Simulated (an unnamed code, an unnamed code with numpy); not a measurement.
# AlN: the band gap under zero-point and thermal motion, part 5 of 6

Wanted: the zero-point renormalisation and temperature dependence of the gap of AlN.

unnamed code; DFT LDA, scalar-relativistic, plane waves, PAW.

So far. Step 18 (Displaced supercell, sign -1): The run ends at a pressure of -3.66 GPa. Step 20 (Phonons, k-mesh 12×12×6, q mesh 4×4×2): On this path the spectrum ends at 893 cm⁻¹ (at Γ). No branch goes imaginary on this path.

The database entry behind the starting cell differs from later determinations by our own check (inner coordinate u about 0.002 short), so it need not match the best structure at ambient conditions.

## (21) The crystal at rest, 128 atoms

System of this step: AlN. The cell holds 128 atoms: 64 Al and 64 N. Its edges and angles: a = 12.452 Å, b = 12.452 Å, c = 9.962 Å, α = 90.0°, β = 90.0°, γ = 120.0°. It derives from AlN, repeated 4×4×2.

input.yaml reads:

```yaml
crystal:
  lattice:
    - [12.4519998108, -1.0e-10, 0.0]
    - [-6.2259999053, 10.7837481641, 0.0]
    - [0.0, 0.0, 9.962]
  atoms:
    - { symbol: Al, position: [0.0833333333, 0.1666666667, 0.9995334753] }
    - { symbol: Al, position: [0.3333333333, 0.1666666667, 0.9995334753] }
    - { symbol: Al, position: [0.5833333333, 0.1666666667, 0.9995334753] }
    - { symbol: Al, position: [0.8333333333, 0.1666666667, 0.9995334753] }
    - { symbol: Al, position: [0.0833333333, 0.4166666667, 0.9995334753] }
    - { symbol: Al, position: [0.3333333333, 0.4166666667, 0.9995334753] }
    - { symbol: Al, position: [0.5833333333, 0.4166666667, 0.9995334753] }
    - { symbol: Al, position: [0.8333333333, 0.4166666667, 0.9995334753] }
    - { symbol: Al, position: [0.0833333333, 0.6666666667, 0.9995334753] }
    - { symbol: Al, position: [0.3333333333, 0.6666666667, 0.9995334753] }
    - { symbol: Al, position: [0.5833333333, 0.6666666667, 0.9995334753] }
    - { symbol: Al, position: [0.8333333333, 0.6666666667, 0.9995334753] }
    - { symbol: Al, position: [0.0833333333, 0.9166666667, 0.9995334753] }
    - { symbol: Al, position: [0.3333333333, 0.9166666667, 0.9995334753] }
    - { symbol: Al, position: [0.5833333333, 0.9166666667, 0.9995334753] }
    - { symbol: Al, position: [0.8333333333, 0.9166666667, 0.9995334753] }
    - { symbol: Al, position: [0.0833333333, 0.1666666667, 0.4995334753] }
    - { symbol: Al, position: [0.3333333333, 0.1666666667, 0.4995334753] }
    - { symbol: Al, position: [0.5833333333, 0.1666666667, 0.4995334753] }
    - { symbol: Al, position: [0.8333333333, 0.1666666667, 0.4995334753] }
    - { symbol: Al, position: [0.0833333333, 0.4166666667, 0.4995334753] }
    - { symbol: Al, position: [0.3333333333, 0.4166666667, 0.4995334753] }
    - { symbol: Al, position: [0.5833333333, 0.4166666667, 0.4995334753] }
    - { symbol: Al, position: [0.8333333333, 0.4166666667, 0.4995334753] }
    - { symbol: Al, position: [0.0833333333, 0.6666666667, 0.4995334753] }
    - { symbol: Al, position: [0.3333333333, 0.6666666667, 0.4995334753] }
    - { symbol: Al, position: [0.5833333333, 0.6666666667, 0.4995334753] }
    - { symbol: Al, position: [0.8333333333, 0.6666666667, 0.4995334753] }
    - { symbol: Al, position: [0.0833333333, 0.9166666667, 0.4995334753] }
    - { symbol: Al, position: [0.3333333333, 0.9166666667, 0.4995334753] }
    - { symbol: Al, position: [0.5833333333, 0.9166666667, 0.4995334753] }
    - { symbol: Al, position: [0.8333333333, 0.9166666667, 0.4995334753] }
    - { symbol: Al, position: [0.1666666667, 0.0833333333, 0.2495334753] }
    - { symbol: Al, position: [0.4166666667, 0.0833333333, 0.2495334753] }
    - { symbol: Al, position: [0.6666666667, 0.0833333333, 0.2495334753] }
    - { symbol: Al, position: [0.9166666667, 0.0833333333, 0.2495334753] }
    - { symbol: Al, position: [0.1666666667, 0.3333333333, 0.2495334753] }
    - { symbol: Al, position: [0.4166666667, 0.3333333333, 0.2495334753] }
    - { symbol: Al, position: [0.6666666667, 0.3333333333, 0.2495334753] }
    - { symbol: Al, position: [0.9166666667, 0.3333333333, 0.2495334753] }
    - { symbol: Al, position: [0.1666666667, 0.5833333333, 0.2495334753] }
    - { symbol: Al, position: [0.4166666667, 0.5833333333, 0.2495334753] }
    - { symbol: Al, position: [0.6666666667, 0.5833333333, 0.2495334753] }
    - { symbol: Al, position: [0.9166666667, 0.5833333333, 0.2495334753] }
    - { symbol: Al, position: [0.1666666667, 0.8333333333, 0.2495334753] }
    - { symbol: Al, position: [0.4166666667, 0.8333333333, 0.2495334753] }
    - { symbol: Al, position: [0.6666666667, 0.8333333333, 0.2495334753] }
    - { symbol: Al, position: [0.9166666667, 0.8333333333, 0.2495334753] }
    - { symbol: Al, position: [0.1666666667, 0.0833333333, 0.7495334753] }
    - { symbol: Al, position: [0.4166666667, 0.0833333333, 0.7495334753] }
    - { symbol: Al, position: [0.6666666667, 0.0833333333, 0.7495334753] }
    - { symbol: Al, position: [0.9166666667, 0.0833333333, 0.7495334753] }
    - { symbol: Al, position: [0.1666666667, 0.3333333333, 0.7495334753] }
    - { symbol: Al, position: [0.4166666667, 0.3333333333, 0.7495334753] }
    - { symbol: Al, position: [0.6666666667, 0.3333333333, 0.7495334753] }
    - { symbol: Al, position: [0.9166666667, 0.3333333333, 0.7495334753] }
    - { symbol: Al, position: [0.1666666667, 0.5833333333, 0.7495334753] }
    - { symbol: Al, position: [0.4166666667, 0.5833333333, 0.7495334753] }
    - { symbol: Al, position: [0.6666666667, 0.5833333333, 0.7495334753] }
    - { symbol: Al, position: [0.9166666667, 0.5833333333, 0.7495334753] }
    - { symbol: Al, position: [0.1666666667, 0.8333333333, 0.7495334753] }
    - { symbol: Al, position: [0.4166666667, 0.8333333333, 0.7495334753] }
    - { symbol: Al, position: [0.6666666667, 0.8333333333, 0.7495334753] }
    - { symbol: Al, position: [0.9166666667, 0.8333333333, 0.7495334753] }
    - { symbol: "N", position: [0.0833333333, 0.1666666667, 0.1904665247] }
    - { symbol: "N", position: [0.3333333333, 0.1666666667, 0.1904665247] }
    - { symbol: "N", position: [0.5833333333, 0.1666666667, 0.1904665247] }
    - { symbol: "N", position: [0.8333333333, 0.1666666667, 0.1904665247] }
    - { symbol: "N", position: [0.0833333333, 0.4166666667, 0.1904665247] }
    - { symbol: "N", position: [0.3333333333, 0.4166666667, 0.1904665247] }
    - { symbol: "N", position: [0.5833333333, 0.4166666667, 0.1904665247] }
    - { symbol: "N", position: [0.8333333333, 0.4166666667, 0.1904665247] }
    - { symbol: "N", position: [0.0833333333, 0.6666666667, 0.1904665247] }
    - { symbol: "N", position: [0.3333333333, 0.6666666667, 0.1904665247] }
    - { symbol: "N", position: [0.5833333333, 0.6666666667, 0.1904665247] }
    - { symbol: "N", position: [0.8333333333, 0.6666666667, 0.1904665247] }
    - { symbol: "N", position: [0.0833333333, 0.9166666667, 0.1904665247] }
    - { symbol: "N", position: [0.3333333333, 0.9166666667, 0.1904665247] }
    - { symbol: "N", position: [0.5833333333, 0.9166666667, 0.1904665247] }
    - { symbol: "N", position: [0.8333333333, 0.9166666667, 0.1904665247] }
    - { symbol: "N", position: [0.0833333333, 0.1666666667, 0.6904665247] }
    - { symbol: "N", position: [0.3333333333, 0.1666666667, 0.6904665247] }
    - { symbol: "N", position: [0.5833333333, 0.1666666667, 0.6904665247] }
    - { symbol: "N", position: [0.8333333333, 0.1666666667, 0.6904665247] }
    - { symbol: "N", position: [0.0833333333, 0.4166666667, 0.6904665247] }
    - { symbol: "N", position: [0.3333333333, 0.4166666667, 0.6904665247] }
    - { symbol: "N", position: [0.5833333333, 0.4166666667, 0.6904665247] }
    - { symbol: "N", position: [0.8333333333, 0.4166666667, 0.6904665247] }
    - { symbol: "N", position: [0.0833333333, 0.6666666667, 0.6904665247] }
    - { symbol: "N", position: [0.3333333333, 0.6666666667, 0.6904665247] }
    - { symbol: "N", position: [0.5833333333, 0.6666666667, 0.6904665247] }
    - { symbol: "N", position: [0.8333333333, 0.6666666667, 0.6904665247] }
    - { symbol: "N", position: [0.0833333333, 0.9166666667, 0.6904665247] }
    - { symbol: "N", position: [0.3333333333, 0.9166666667, 0.6904665247] }
    - { symbol: "N", position: [0.5833333333, 0.9166666667, 0.6904665247] }
    - { symbol: "N", position: [0.8333333333, 0.9166666667, 0.6904665247] }
    - { symbol: "N", position: [0.1666666667, 0.0833333333, 0.4404665247] }
    - { symbol: "N", position: [0.4166666667, 0.0833333333, 0.4404665247] }
    - { symbol: "N", position: [0.6666666667, 0.0833333333, 0.4404665247] }
    - { symbol: "N", position: [0.9166666667, 0.0833333333, 0.4404665247] }
    - { symbol: "N", position: [0.1666666667, 0.3333333333, 0.4404665247] }
    - { symbol: "N", position: [0.4166666667, 0.3333333333, 0.4404665247] }
    - { symbol: "N", position: [0.6666666667, 0.3333333333, 0.4404665247] }
    - { symbol: "N", position: [0.9166666667, 0.3333333333, 0.4404665247] }
    - { symbol: "N", position: [0.1666666667, 0.5833333333, 0.4404665247] }
    - { symbol: "N", position: [0.4166666667, 0.5833333333, 0.4404665247] }
    - { symbol: "N", position: [0.6666666667, 0.5833333333, 0.4404665247] }
    - { symbol: "N", position: [0.9166666667, 0.5833333333, 0.4404665247] }
    - { symbol: "N", position: [0.1666666667, 0.8333333333, 0.4404665247] }
    - { symbol: "N", position: [0.4166666667, 0.8333333333, 0.4404665247] }
    - { symbol: "N", position: [0.6666666667, 0.8333333333, 0.4404665247] }
    - { symbol: "N", position: [0.9166666667, 0.8333333333, 0.4404665247] }
    - { symbol: "N", position: [0.1666666667, 0.0833333333, 0.9404665247] }
    - { symbol: "N", position: [0.4166666667, 0.0833333333, 0.9404665247] }
    - { symbol: "N", position: [0.6666666667, 0.0833333333, 0.9404665247] }
    - { symbol: "N", position: [0.9166666667, 0.0833333333, 0.9404665247] }
    - { symbol: "N", position: [0.1666666667, 0.3333333333, 0.9404665247] }
    - { symbol: "N", position: [0.4166666667, 0.3333333333, 0.9404665247] }
    - { symbol: "N", position: [0.6666666667, 0.3333333333, 0.9404665247] }
    - { symbol: "N", position: [0.9166666667, 0.3333333333, 0.9404665247] }
    - { symbol: "N", position: [0.1666666667, 0.5833333333, 0.9404665247] }
    - { symbol: "N", position: [0.4166666667, 0.5833333333, 0.9404665247] }
    - { symbol: "N", position: [0.6666666667, 0.5833333333, 0.9404665247] }
    - { symbol: "N", position: [0.9166666667, 0.5833333333, 0.9404665247] }
    - { symbol: "N", position: [0.1666666667, 0.8333333333, 0.9404665247] }
    - { symbol: "N", position: [0.4166666667, 0.8333333333, 0.9404665247] }
    - { symbol: "N", position: [0.6666666667, 0.8333333333, 0.9404665247] }
    - { symbol: "N", position: [0.9166666667, 0.8333333333, 0.9404665247] }
kpoints:
  mp_grid: { grid: [2, 2, 2] }
hamiltonian:
  xc: lda
scf:
  occupations: { method: gaussian, width: 0.01 }
  n_extra_bands: 32
output:
  stress: true
  eigenvalues: true
  eigenstates: { kpoints: [[0.0, 0.0, 0.0], [0.0, 0.0, 0.0]] }
```

Started as:

```
> dft run input.yaml --threads 8 --pin off --max-ram 16384MiB --backend cpu --events-out ev --progress --plain --runs-dir out
```

Numbers of over 12 decimals in the logs are rounded to 6 here.

What it wrote:

```text
[...]
Crystal: 128 atoms, lattice volume = 1337.690 Å³
Basis set: ecut = 420 eV, 26085 PW (Γ)
Bands: 288, of which v1, the nominal top of the filled ones, is band 256 counted from 1 (255 counted from 0)
Symmetry: 384 space group operations
[...]
k-points: 4 of 8
[...]
--- Band table (eV) ---
  k-point 0: bands = [... 252 lower, 6.4285, 6.6311, 6.6311, 6.8523, 11.0631, 12.0500, 12.0500, 12.0500, ... 28 higher]
  k-point 1: bands = [... 252 lower, 6.5302, 6.5302, 6.5302, 6.5302, 11.8078, 11.8078, 11.8078, 11.8078, ... 28 higher]
  k-point 2: bands = [... 252 lower, 6.5935, 6.5935, 6.7594, 6.7594, 11.8757, 11.8757, 11.9187, 11.9187, ... 28 higher]
  k-point 3: bands = [... 252 lower, 6.4545, 6.4545, 6.4545, 6.4545, 12.1575, 12.1575, 12.1575, 12.1575, ... 28 higher]
[key lines of the parts left out:]
SCF converged after 7 iterations
Free energy (F): -56950.388921 eV
Fermi energy:    8.957657 eV
P = ⅓ Tr σ = -4.6894 GPa (-46.894 kbar)
```

Wall time 61 s (8 threads of Arm Neoverse V2, shared host); peak memory 8.1 GiB; 7.4 min of CPU time.

From the run's Fermi level; bands 1 to 256 are filled. Levels at the listed points:

```tsv
k1	k2	k3	band 254 (eV)	band 255 (eV)	band 256 (eV)	band 257 (eV)	band 258 (eV)	band 259 (eV)
0	0	0	-2.327	-2.327	-2.105	2.105	3.092	3.092
0	0	0	-2.327	-2.327	-2.105	2.105	3.092	3.092
```

The run ends at a pressure of -4.69 GPa.

## (22) The gap's renormalisation, supercell 4×4×2, supercell k mesh 2×2×2

This step: DFT LDA, scalar-relativistic, plane waves, PAW (unnamed code with numpy post-processing).

Numbers from this step:

| Property | Result |
| --- | --- |
| gap at rest | 4.211 eV |
| atoms | 128 |
| zero point renormalisation | -206.2 meV |
| Fröhlich term left out | -157.9 meV at 0 K: isotropic Froehlich term of the waves longer than the supercell, not in the shifts above |

## (23) Another volume, V/V0 0.985

A slightly different volume, for the modes' and the gap's change with it.

This step: DFT LDA, scalar-relativistic, plane waves, PAW (unnamed code).

System of this step: AlN. The structure is hexagonal, space group P6_3mc (No. 186). The conventional cell has a = 3.097 Å, b = 3.097 Å, c = 4.956 Å, α = 90.00°, β = 90.00°, γ = 120.00°. Nearest to Al lie 4 N at 1.88 to 1.89 Å. Nearest to N lie 4 Al at 1.88 to 1.89 Å. Farther neighbours and most contacts between anions are not listed.

input.yaml reads:

```yaml
crystal:
  lattice:
    - [3.0973564728, 0.0, 0.0]
    - [-1.5486782364, 2.68238939, 0.0]
    - [0.0, 0.0, 4.9559694268]
  atoms:
    - { symbol: Al, position: [0.3333333333, 0.6666666667, -0.0009330494] }
    - { symbol: Al, position: [0.6666666667, 0.3333333333, 0.4990669506] }
    - { symbol: "N", position: [0.3333333333, 0.6666666667, 0.3809330494] }
    - { symbol: "N", position: [0.6666666667, 0.3333333333, 0.8809330494] }
kpoints:
  mp_grid: { grid: [12, 12, 6] }
hamiltonian:
  xc: lda
scf:
  occupations: { method: fixed }
output:
  forces: true
  stress: true
  eigenvalues: true
relax:
  adjacent_minimum: "off"
  f_tol: 0.001
  max_steps: 60
  cell: { stress_tol: 0.01, fix: [volume] }
```

What it wrote:

```text
[...]
Crystal: 4 atoms, lattice volume = 41.176 Å³
Basis set: ecut = 420 eV, 785 PW (Γ)
Bands: 12, of which v1, the nominal top of the filled ones, is band 8 counted from 1 (7 counted from 0)
Symmetry: 12 space group operations
[...]
k-points: 76 of 864 (time reversal used)
[...]
cell:  # Å, volume = 41.1758 Å³
    - [3.096543, 0, 1.2153716222495188e-19]
    - [-1.548271, 2.681685, 0]
    - [1.9446727088042883e-19, 0, 4.958574]
  atoms:
    - { symbol: Al, position: [0.333333, 0.666667, -0.000910612] }
    - { symbol: Al, position: [0.666667, 0.333333, 0.499089] }
    - { symbol: N, position: [0.333333, 0.666667, 0.380911] }
    - { symbol: N, position: [0.666667, 0.333333, 0.880911] }
[key lines of the parts left out:]
SCF converged after 4 iterations
Free energy (F): -1779.712412 eV
Fermi energy:    7.009958 eV
P = ⅓ Tr σ = -1.6826 GPa (-16.826 kbar)
```

Wall time 2.9 s (8 threads); peak memory 0.4 GiB.

Little changed from the start: no atom moved by 0.005 Å and no cell edge by 0.1 %.

This step gave:

```
free energy                         : -1779.7124 eV
pressure                            : -1.683 GPa
energy per atom                     : -444.9281 eV
volume per atom                     : 10.29 Å³/atom
gap on the ground-state mesh        : 4.348 eV
direct gap on the ground-state mesh : 4.348 eV
```

## (24) Band edges at this volume, V/V0 0.985

input.yaml reads:

```yaml
crystal:
  lattice:
    - [3.0965429573, 0.0, 0.0]
    - [-1.5482714787, 2.681684865, 0.0]
    - [0.0, 0.0, 4.9585738068]
  atoms:
    - { symbol: Al, position: [0.3333333333, 0.6666666667, -0.0009106121] }
    - { symbol: Al, position: [0.6666666667, 0.3333333333, 0.4990893879] }
    - { symbol: "N", position: [0.3333333333, 0.6666666667, 0.3809106121] }
    - { symbol: "N", position: [0.6666666667, 0.3333333333, 0.8809106121] }
kpoints:
  mp_grid: { grid: [12, 12, 6] }
hamiltonian:
  xc: lda
scf:
  occupations: { method: gaussian, width: 0.01 }
  n_extra_bands: 10
output:
  eigenvalues: true
  eigenstates: { kpoints: [[0.0, 0.0, 0.0], [0.0, 0.0, 0.0]] }
checkpoint:
  read: start.run
  write: ck
  compress: false
  write_wavefunctions: false
  write_every: 100000
```

What it wrote:

```text
[...]
Crystal: 4 atoms, lattice volume = 41.176 Å³
Basis set: ecut = 420 eV, 785 PW (Γ)
Bands: 18, of which v1, the nominal top of the filled ones, is band 8 counted from 1 (7 counted from 0)
Symmetry: 12 space group operations
[...]
k-points: 76 of 864 (time reversal used)
[...]
SCF iter   6: F=-1779.712412 eV  HF=-1779.712412 eV  |F-HF|=4.55e-13  |Δ(HF+E_count)|=  2.27e-13  Δρ=7.69e-11  dr2=1.43e-18  ethr=1.00e-12  ⟨swp⟩=1.0  Hψ=3040  notcnv=0
SCF 1 converged in 6 iterations: F = -1779.712412 eV  dr2 = 1.43e-18
[...]
SCF converged after 6 iterations
Free energy (F): -1779.712412 eV
[...]
Internal energy: -1779.712412 eV  (E = F + TS)
E sigma→0 (E₀):  -1779.712412 eV
Fermi energy:    9.183819 eV
[...]
--- Band table (eV; the first three rows and the last of 76) ---
  k-point 0: bands = [... 4 lower, 6.1349, 6.7900, 6.7900, 7.0100, 11.3577, 13.6845, 17.6001, 18.0723, ... 6 higher]
  k-point 1: bands = [... 4 lower, 6.1758, 6.4125, 6.7432, 6.7432, 11.8369, 13.7579, 17.4218, 18.0412, ... 6 higher]
  k-point 2: bands = [... 4 lower, 6.2906, 6.2906, 6.6182, 6.6182, 12.7675, 13.8412, 17.1289, 18.0913, ... 6 higher]
  k-point 75: bands = [... 4 lower, 3.0605, 3.0605, 6.2062, 6.2062, 14.3454, 14.3454, 14.7981, 14.7981, ... 6 higher]
```

The job ended after 0.93 s (8 threads; peak memory 0.38 GiB; 5.6 s of CPU time).

From the run's Fermi level; bands 1 to 8 are filled. Levels at the listed points:

```tsv
k1	k2	k3	band 6 (eV)	band 7 (eV)	band 8 (eV)	band 9 (eV)	band 10 (eV)	band 11 (eV)
0	0	0	-2.394	-2.394	-2.174	2.174	4.501	8.416
0	0	0	-2.394	-2.394	-2.174	2.174	4.501	8.416
```

## (25) Phonons, k-mesh 12×12×6, q mesh 4×4×2 (run 2)

input.yaml, the sections that differ from step 24:

```yaml
scf:
  occupations: { method: fixed }
output:
  eigenvalues: true
phonons:
  method: dfpt
  qmesh: [4, 4, 2]
  temperatures: { t_max: 1000, t_step: 50 }
  qpath:
    path:
      - [[0.0, 0.0, 0.0], [0.5, 0.0, 0.0], [0.33333333, 0.33333333, 0.0], [0.0, 0.0, 0.0], [0.0, 0.0, 0.5], [0.5, 0.0, 0.5], [0.33333333, 0.33333333, 0.5], [0.0, 0.0, 0.5]]
      - [[0.5, 0.0, 0.5], [0.5, 0.0, 0.0]]
      - [[0.33333333, 0.33333333, 0.5], [0.33333333, 0.33333333, 0.0]]
    npoints: 10
# crystal, kpoints, hamiltonian: as in step 24
# checkpoint: removed
```

What it wrote:

```text
[...]
Crystal: 4 atoms, lattice volume = 41.176 Å³
Basis set: ecut = 420 eV, 785 PW (Γ), exchange–correlation on 48×48×72 points (8 copies of the dense FFT grid, shifted against one another)
Bands: 12, of which v1, the nominal top of the filled ones, is band 8 counted from 1 (7 counted from 0)
Symmetry: 12 space group operations
k-points: 76 of 864 (time reversal used)
[...]
ω (cm⁻¹)  modes    IR ((D/Å)²/amu)
[...]
optical modes at Γ + LO–TO along q̂ = [0.0000, 0.0000, 1.0000]:
      ω (cm⁻¹)  modes    IR ((D/Å)²/amu)
[...]
657.59      2             0.0000
        669.96      2            63.9300
        722.82      1             0.0000
        883.23      1            36.1351
--- Phonons (arbitrary-q DFPT): 8 irreducible q on the 4×4×2 mesh ---
[...]
interpolated dispersion: 94 rows × 12 modes
[...]
[key lines of the parts left out:]
SCF converged after 7 iterations
Free energy (F): -1779.712414 eV
Fermi energy:    7.009958 eV
```

Wall time 1.8 min (8 threads); peak memory 1.4 GiB.

LO-TO term included. Phonon branches along the path, in cm⁻¹:

```tsv
point	branch 1	branch 2	branch 3	branch 4	branch 9	branch 10	branch 11	branch 12
Γ	0	0	0	240	658	670	723	908
halfway	166	182	300	316	671	677	721	858
M	225	305	342	404	672	673	728	748
halfway	293	319	384	402	679	685	720	742
K	358	358	362	451	698	698	700	733
halfway	208	220	329	343	672	675	719	838
Γ	0	0	0	240	658	670	723	908
halfway	96	96	181	224	668	668	765	868
A	175	175	175	175	663	663	826	826
halfway	249	249	273	273	664	664	807	807
L	269	269	297	297	670	670	726	726
halfway	254	254	360	360	691	691	722	722
H	247	247	415	415	696	696	720	720
halfway	263	263	295	295	674	674	795	795
A	175	175	175	175	663	663	826	826
jump to L	269	269	297	297	670	670	726	726
halfway	250	276	331	337	670	675	726	739
M	225	305	342	404	672	673	728	748
jump to H	247	247	415	415	696	696	720	720
halfway	295	295	380	442	698	698	706	730
K	358	358	362	451	698	698	700	733
```

The highest branch reaches 908 cm⁻¹ on this path, at Γ. No branch goes imaginary on this path.

(Part 5 of 6 ends here.)

[Launcher and loader lines and one remark on files are left out of these logs.]

[Logs are printed without paths, hosts, clocks, repeated set-up lines and the standing remarks that a program may print on its own settings, such as how far it seeks lower states.]

[Hosts, paths, dates, database ids (printed as entryN), source tags and the programs' standing remarks are cut or masked in the printed files.]
